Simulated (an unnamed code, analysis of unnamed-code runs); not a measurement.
# Capture and optical transitions at V_O (F centre) in Li2O (Fm-3m) (+1/0)

Aim: the energy curves of two charge states of V_O (F centre) in Li2O (Fm-3m) along the line between their structures, and what follows for transitions and capture. Model: a cell of 96 host atoms with 1 O taken out, both states relaxed beforehand.

Program: the unnamed code. Level of theory: plane-wave PAW DFT, PBEsol; two charge states of a defect supercell on the line between their minima, with what follows for optical transitions and capture. Results are calculated unless marked as measured.

This is a report of a sequence of runs, with most program output left out.

### 1. Set-up

The cell holds 95 atoms: 64 Li and 31 O. Cell: a = 9.160 Å, b = 9.160 Å, c = 9.160 Å, α = 90.0°, β = 90.0°, γ = 90.0°. It derives from Li2O (space group Fm-3m). Nearest the centre at fractional (0.500, 0.500, 0.500): Li54 at 2.07 Å, Li73 at 2.07 Å, Li62 at 2.07 Å, Li89 at 2.07 Å, Li20 at 2.07 Å, Li4 at 2.07 Å, Li39 at 2.08 Å, Li31 at 2.08 Å.

The host's dielectric constants go in as inputs: 2.93 for the electrons alone, 6.74 with the ions, computed on the host (DFPT, PBEsol, on the LDA cell), and a cell off the functional's own equilibrium shifts the ionic part.

The cell's shortest repeat is 9.2 Å.

Found beforehand by place-levels on the two relaxed states: the level (+1/0) lies 2.38 eV above the valence top of a gap of 4.88 eV (PBEsol).

### 2. Charge 0 at its own minimum

This point is the zero of the line: the relaxed structure of the state that holds the electron.

The input, cc1.q0.l0/input.yaml:

```yaml
crystal:
  lattice:
    - [9.1597744, 0.0, 0.0]
    - [0.0, 9.1597744, 0.0]
    - [0.0, 0.0, 9.1597744]
  atoms:
    - { symbol: Li, position: [0.12415549631, 0.12474300511, 0.37499144346] }
    - { symbol: Li, position: [0.12412722314, 0.37505071569, 0.12488735287] }
[... 1 atom line left out ...]
    - { symbol: Li, position: [0.36884651609, 0.36953664533, 0.3693702025] }
[... 2 atom lines left out ...]
    - { symbol: Li, position: [0.37466412911, 0.12413569399, 0.37520494285] }
    - { symbol: Li, position: [0.37455912794, 0.37552774917, 0.12409677471] }
[... 6 atom lines left out ...]
    - { symbol: Li, position: [0.37450928838, 0.12430521504, 0.62478242352] }
[... 4 atom lines left out ...]
    - { symbol: Li, position: [0.3690283253, 0.36960800887, 0.63065270555] }
[... 3 atom lines left out ...]
    - { symbol: O, position: [0.24809523388, 0.24883973853, 0.50007464328] }
[... 2 atom lines left out ...]
    - { symbol: Li, position: [0.37487157765, 0.62514231821, 0.12412389644] }
[... 3 atom lines left out ...]
    - { symbol: Li, position: [0.36855400123, 0.63070904169, 0.3694147267] }
[... 3 atom lines left out ...]
    - { symbol: O, position: [0.24800635263, 0.5001896054, 0.24862743942] }
[... 3 atom lines left out ...]
    - { symbol: Li, position: [0.36892743182, 0.63088063283, 0.6306620431] }
[... 3 atom lines left out ...]
    - { symbol: Li, position: [0.37470297989, 0.62464465656, 0.87602913515] }
[... 3 atom lines left out ...]
    - { symbol: O, position: [0.24811370721, 0.50007812024, 0.75145887635] }
    - { symbol: O, position: [0.24806484395, 0.75153167774, 0.50009604817] }
    - { symbol: Li, position: [0.62426101326, 0.12448898963, 0.37524211293] }
    - { symbol: Li, position: [0.62413907103, 0.37505221577, 0.12401390594] }
[... 1 atom line left out ...]
    - { symbol: Li, position: [0.87551684024, 0.37533238106, 0.37511578774] }
[... 1 atom line left out ...]
    - { symbol: Li, position: [0.6300970617, 0.36983929719, 0.369400134] }
[... 3 atom lines left out ...]
    - { symbol: O, position: [0.49938283731, 0.24878020305, 0.24858648617] }
[... 3 atom lines left out ...]
    - { symbol: Li, position: [0.63023911288, 0.36937840768, 0.63055830771] }
[... 2 atom lines left out ...]
    - { symbol: Li, position: [0.62413496093, 0.12403363509, 0.6249712842] }
    - { symbol: Li, position: [0.6243847004, 0.3754661195, 0.87594946814] }
[... 1 atom line left out ...]
    - { symbol: Li, position: [0.87560728288, 0.37529891485, 0.6247199834] }
[... 1 atom line left out ...]
    - { symbol: O, position: [0.4995256135, 0.24870394968, 0.75144956022] }
[... 1 atom line left out ...]
    - { symbol: O, position: [0.7509022487, 0.24877076634, 0.50003616393] }
    - { symbol: Li, position: [0.62977001815, 0.63089142795, 0.36974236566] }
[... 3 atom lines left out ...]
    - { symbol: Li, position: [0.6245260505, 0.62465980128, 0.12438737929] }
[... 1 atom line left out ...]
    - { symbol: Li, position: [0.87520181108, 0.62495361505, 0.37506177955] }
[... 2 atom lines left out ...]
    - { symbol: O, position: [0.4993917637, 0.75159269186, 0.24879350652] }
    - { symbol: O, position: [0.75084122644, 0.50010687506, 0.24867858113] }
[... 2 atom lines left out ...]
    - { symbol: Li, position: [0.62427480431, 0.87598609564, 0.62471501728] }
    - { symbol: Li, position: [0.87563763134, 0.62495062366, 0.62467589537] }
[... 1 atom line left out ...]
    - { symbol: Li, position: [0.63028933973, 0.63062967863, 0.63094128428] }
[... 3 atom lines left out ...]
    - { symbol: O, position: [0.49952827851, 0.75153917854, 0.75144524221] }
    - { symbol: O, position: [0.7509813677, 0.50005571897, 0.75142220609] }
    - { symbol: O, position: [0.75080123396, 0.75156997243, 0.50010843221] }
  host:
    repeats: [2, 2, 2]
    atoms:
      - { symbol: Li, position: [0.25, 0.25, 0.75] }
      - { symbol: Li, position: [0.25, 0.75, 0.25] }
      # ... 10 more atoms of the perfect host
basis:
  ecutwfc: 420
  xc_grid: 2
hamiltonian:
  xc: pbesol
kpoints:
  mp_grid: { grid: [1, 1, 1] }
scf:
  occupations: { method: fermi_dirac, width: 0.01 }
  max_iter: 100
output:
  forces: true
  charged_corrections:
    epsilon: 2.93
    static_epsilon: 6.74
    defect_position: [0.5, 0.5, 0.5]
  eigenvalues: true
checkpoint:
  read: "../q0.relax_smeared.run"
  write: "../cc1.q0.l0.run"
  compress: false
  write_wavefunctions: false
  write_every: 100000
```

Launch:

```bash
> dft run input.yaml --threads 4 --pin off --max-ram 7536MiB --backend cpu --events-out ev --progress --plain --runs-dir out
```

It took 3.9 s on 4 threads of Arm Neoverse V1, shared host; peak memory 0.91 GiB; 14 s of CPU time.

### 3. Points between and beyond the minima

The two minima differ in many coordinates; the straight line between them reduces these to one, along which both energy curves can be drawn. Points beyond both ends test how harmonic the wells are.

Structures on the straight line R(λ) = R₀ + λ (R₁ − R₀), with the centre of mass held: λ = 0 is the minimum of charge 0, λ = 1 that of charge +1. Each run starts from a saved state.

One of them, charge +1, moment 1, at λ = -1:

cc1.qp1_M1.lm1/input.yaml differs from cc1.q0.l0/input.yaml in the positions (at λ = -1) and in:

```yaml
total_charge: 1
magnetization:
  spin_polarized: true
  initial_magnetization: 1
  spin_locking: { lock_magnetization: hard }
output:
  forces: true
  charged_corrections:
    epsilon: 2.93
    static_epsilon: 6.74
    defect_position: [0.5, 0.5, 0.5]
checkpoint:
  read: "../qp1_M1.relax_smeared.run"
  write: "../cc1.qp1_M1.lm1.run"
  compress: false
  write_wavefunctions: false
  write_every: 100000
```

The job ended after 27 s (4 threads; peak memory 1.5 GiB).

One of them, charge 0, at λ = -1:

The input cc1.q0.lm1/input.yaml has the atoms of cc1.qp1_M1.lm1/input.yaml; these sections differ:

```yaml
checkpoint:
  read: "../q0.relax_smeared.run"
  write: "../cc1.q0.lm1.run"
  compress: false
  write_wavefunctions: false
  write_every: 100000
```

Left out against it: total_charge and magnetization.

The job ended after 9.6 s (4 threads; peak memory 0.93 GiB; 35 s of CPU time).

All points, each state counted from its own lowest energy (eV):

```tsv
λ	Q (amu½ Å)	charge +1, moment 1	charge 0
-1	-0.796	1.6440	0.4039
-0.5	-0.398	0.9206	0.1000
0	0.000	0.4067	0.0000
0.25	0.199	0.2279	0.0241
0.5	0.398	0.1008	0.0962
0.75	0.597	0.0250	0.2149
1	0.796	0.0000	0.3785
1.5	1.194	0.0994	0.8334
2	1.591	0.3920	1.4436
```

The 18 points took 4.7 min together, 10 s each at the median.

On a common scale the upper curve is charge +1 with an electron at the conduction bottom, so its minimum is set 2.50 eV (gap less level) over that of charge 0.

### 4. The curves put together

Each curve is fitted by a parabola E = ½ Ω² Q² through its own minimum; ħΩ is the phonon energy of the one effective mode and S = relaxation energy / ħΩ its Huang–Rhys factor.

ΔQ = 0.796 amu½ Å, ΔR = 0.274 Å, so the mode's mass is 8.4 amu.

```tsv
state	ħΩ (meV)	relaxation energy (eV)	S	largest miss of the parabola (meV)
charge +1, moment 1	73.5	0.407	5.53	17.5
charge 0	69.5	0.378	5.44	37.9
```

Move from the lower to the upper state's minimum by atom:

```tsv
atom	x (Å)	y (Å)	z (Å)	size
Li73	0.0510	0.0470	-0.0510	0.0861
Li54	0.0480	-0.0520	-0.0480	0.0855
Li20	-0.0500	-0.0490	0.0490	0.0855
Li4	-0.0480	-0.0490	-0.0480	0.0837
Li62	0.0470	-0.0480	0.0500	0.0837
Li39	-0.0490	0.0470	0.0480	0.0832
Li31	-0.0460	0.0490	-0.0490	0.0832
Li89	0.0470	0.0490	0.0460	0.0820
O35	0.0220	-0.0010	0.0220	0.0311
O94	-0.0220	0.0000	-0.0210	0.0304
O93	0.0000	-0.0220	-0.0210	0.0304
O58	0.0010	0.0210	0.0220	0.0304
```

### 5. Vertical changes of charge, corrected

In an optical transition the ions can't follow, so only the electrons screen the change of charge; place-levels corrects the end points with that in mind.

The input, cc1.vertical.yaml:

```yaml
host:
  run: host.point.run
  levels_from: { run: edges.point.run }
states: [qp1_M1.point.run, q0.point.run]
geometry_from:
  qp1_M1.point.run: qp1_M1.relax_smeared.run
  q0.point.run: q0.relax_smeared.run
  cc1.qp1_M1.l1.run: qp1_M1.relax_smeared.run
  cc1.q0.l0.run: q0.relax_smeared.run
chemical_potentials:
  O:
    energy: -558.282649
    dataset: "<sha256 of the dataset>"
epsilon: 2.93
static_epsilon: 6.74
vertical:
  - { from: cc1.qp1_M1.l1.run, to: cc1.q0.l1.run, alignment: { sites: { defect_position: [0.5, 0.5, 0.5] } } }
  - { from: cc1.q0.l0.run, to: cc1.qp1_M1.l0.run, alignment: { sites: { defect_position: [0.5, 0.5, 0.5] } } }
```

Launch:

```bash
> dft place-levels cc1.vertical.yaml -- --threads 4 --pin off --max-ram 7536MiB
```

The job ended after 0.41 s (4 threads).

Vertical changes of charge, corrected (eV). The first two columns give the cost with the electron taken from or given to that edge; the vertical level is the first column, with its sign turned where an electron leaves. One-particle levels count from the valence top, with their correction in brackets; a star marks one that the program finds not clear of the host's bands.

```tsv
charges	cost, electron at the valence top	cost, electron at the conduction bottom	correction	one-particle level, first charge	second charge
+1 to 0	3.15	-1.73	0.17	2.49 (-0.52)	4.00 (+0.87)
0 to +1	-1.57	3.31	0.62	2.56 (+0.09)	0.82 (-1.33)
```

### 6. Orbitals for the electron–phonon coupling

The coupling needs overlaps of orbitals at neighbouring structures, which the program takes from norm-conserving runs with a tight threshold. They are made at the minimum of charge 0, the less charged state, and at four steps along the line, two short and two twice as long. The cutoff is set under the files' recommended 1143 eV to save time; its effect on the coupling is not tested here.

The input cc1.nc0/input.yaml has the atoms of cc1.q0.l0/input.yaml; these sections differ:

```yaml
crystal:
  symmetry: { detect: false }
basis:
  xc_grid: 2
  ecutwfc: 820
hamiltonian:
  xc: pbesol
  pseudopotentials: { kind: nc }
scf:
  occupations: { method: fermi_dirac, width: 0.01 }
  max_iter: 120
  lower_state_search: "off"
  n_extra_bands: 71
  convergence: { dr2_threshold: "1.0e-12 eV" }
output:
  orbitals: { bands: [v30, c30], seedname: "../cc1.nc0" }
  eigenstates: { localisation: true }
checkpoint:
  write: "../cc1.nc0.run"
  compress: false
  write_wavefunctions: true
  write_every: 100000
```

Left out against it: crystal.host.

Launch:

```bash
> dft run input.yaml --threads 4 --pin off --max-ram 7536MiB --backend cpu --events-out ev --progress --plain --runs-dir out
```

Run time: 27 s. Hardware: 4 threads; peak memory 1.7 GiB; 1.8 min of CPU time.

Levels next to the filling edge (bands from 0):

```tsv
spin	band	energy (eV)	occupation	spread over (atoms)
both	183	2.288	2.00	28.4
both	184	2.288	2.00	24.5
both	185	2.710	2.00	38.1
both	186	2.710	2.00	38.3
both	187	2.710	2.00	38.0
both	188	5.346	2.00	13.0
both	189	7.693	0.00	86.3
both	190	7.693	0.00	86.3
both	191	7.732	0.00	86.1
both	192	8.324	0.00	74.2
both	193	8.545	0.00	42.8
```

The displaced runs:

```tsv
Q (amu½ Å)	outcome	energy less the first (meV)	time
-0.2220	converged	32.64	31 s
-0.1110	converged	8.55	30 s
0.1110	converged	6.82	30 s
0.2220	converged	28.83	32 s
```

### 7. The coupling

The slope of the matrix element between the defect level and the band-edge states, along the line, is the coupling that drives capture.

The input, cc1.yaml:

```yaml
reference: cc1.nc0.orbitals
displaced: [cc1.nc1.orbitals, cc1.nc2.orbitals, cc1.nc3.orbitals, cc1.nc4.orbitals]
states: [v8, c8]
```

Launch:

```bash
> dft overlap-orbitals cc1.yaml
```

Run time: 0.27 s. Hardware: 4 threads.

W = d⟨defect|H|band⟩/dQ in eV amu⁻½ Å⁻¹, root mean square over the states named: the first spread-out states under and over the defect level, with partners within 0.06 eV, five at most; they need not be the host's band edges:

```tsv
carrier	spin	defect level	edge states	|W|	|W| with the projectors' correction	fit error	slope of the defect level (same unit)
hole	both	v1	v2 v3 v4	2.9e-4	2.8e-4	5.1e-7	0.903
electron	both	v1	c1 c2 c3	0.0882	0.0856	1.3e-4	0.903
```

The largest couplings of the defect level to single states of the window: c4 (+2.98 eV) 0.16, c3 (+2.39 eV) 0.15, c6 (+3.20 eV) 9.1e-4, c1 (+2.35 eV) 7.1e-4, v5 (-3.06 eV) 5.5e-4.

[end of part 1 of 2]

[Logs are printed without paths, hosts, clocks, repeated set-up lines and the standing remarks that a program may print on its own settings, such as how far it seeks lower states.]

[Hosts, paths, dates, database ids (printed as entryN), source tags and the programs' standing remarks are cut or masked in the printed files.]

[For some hosts the program warned that the k-mesh of the response run may be too coarse for force constants and the static dielectric constant; such warnings are not shown here.]
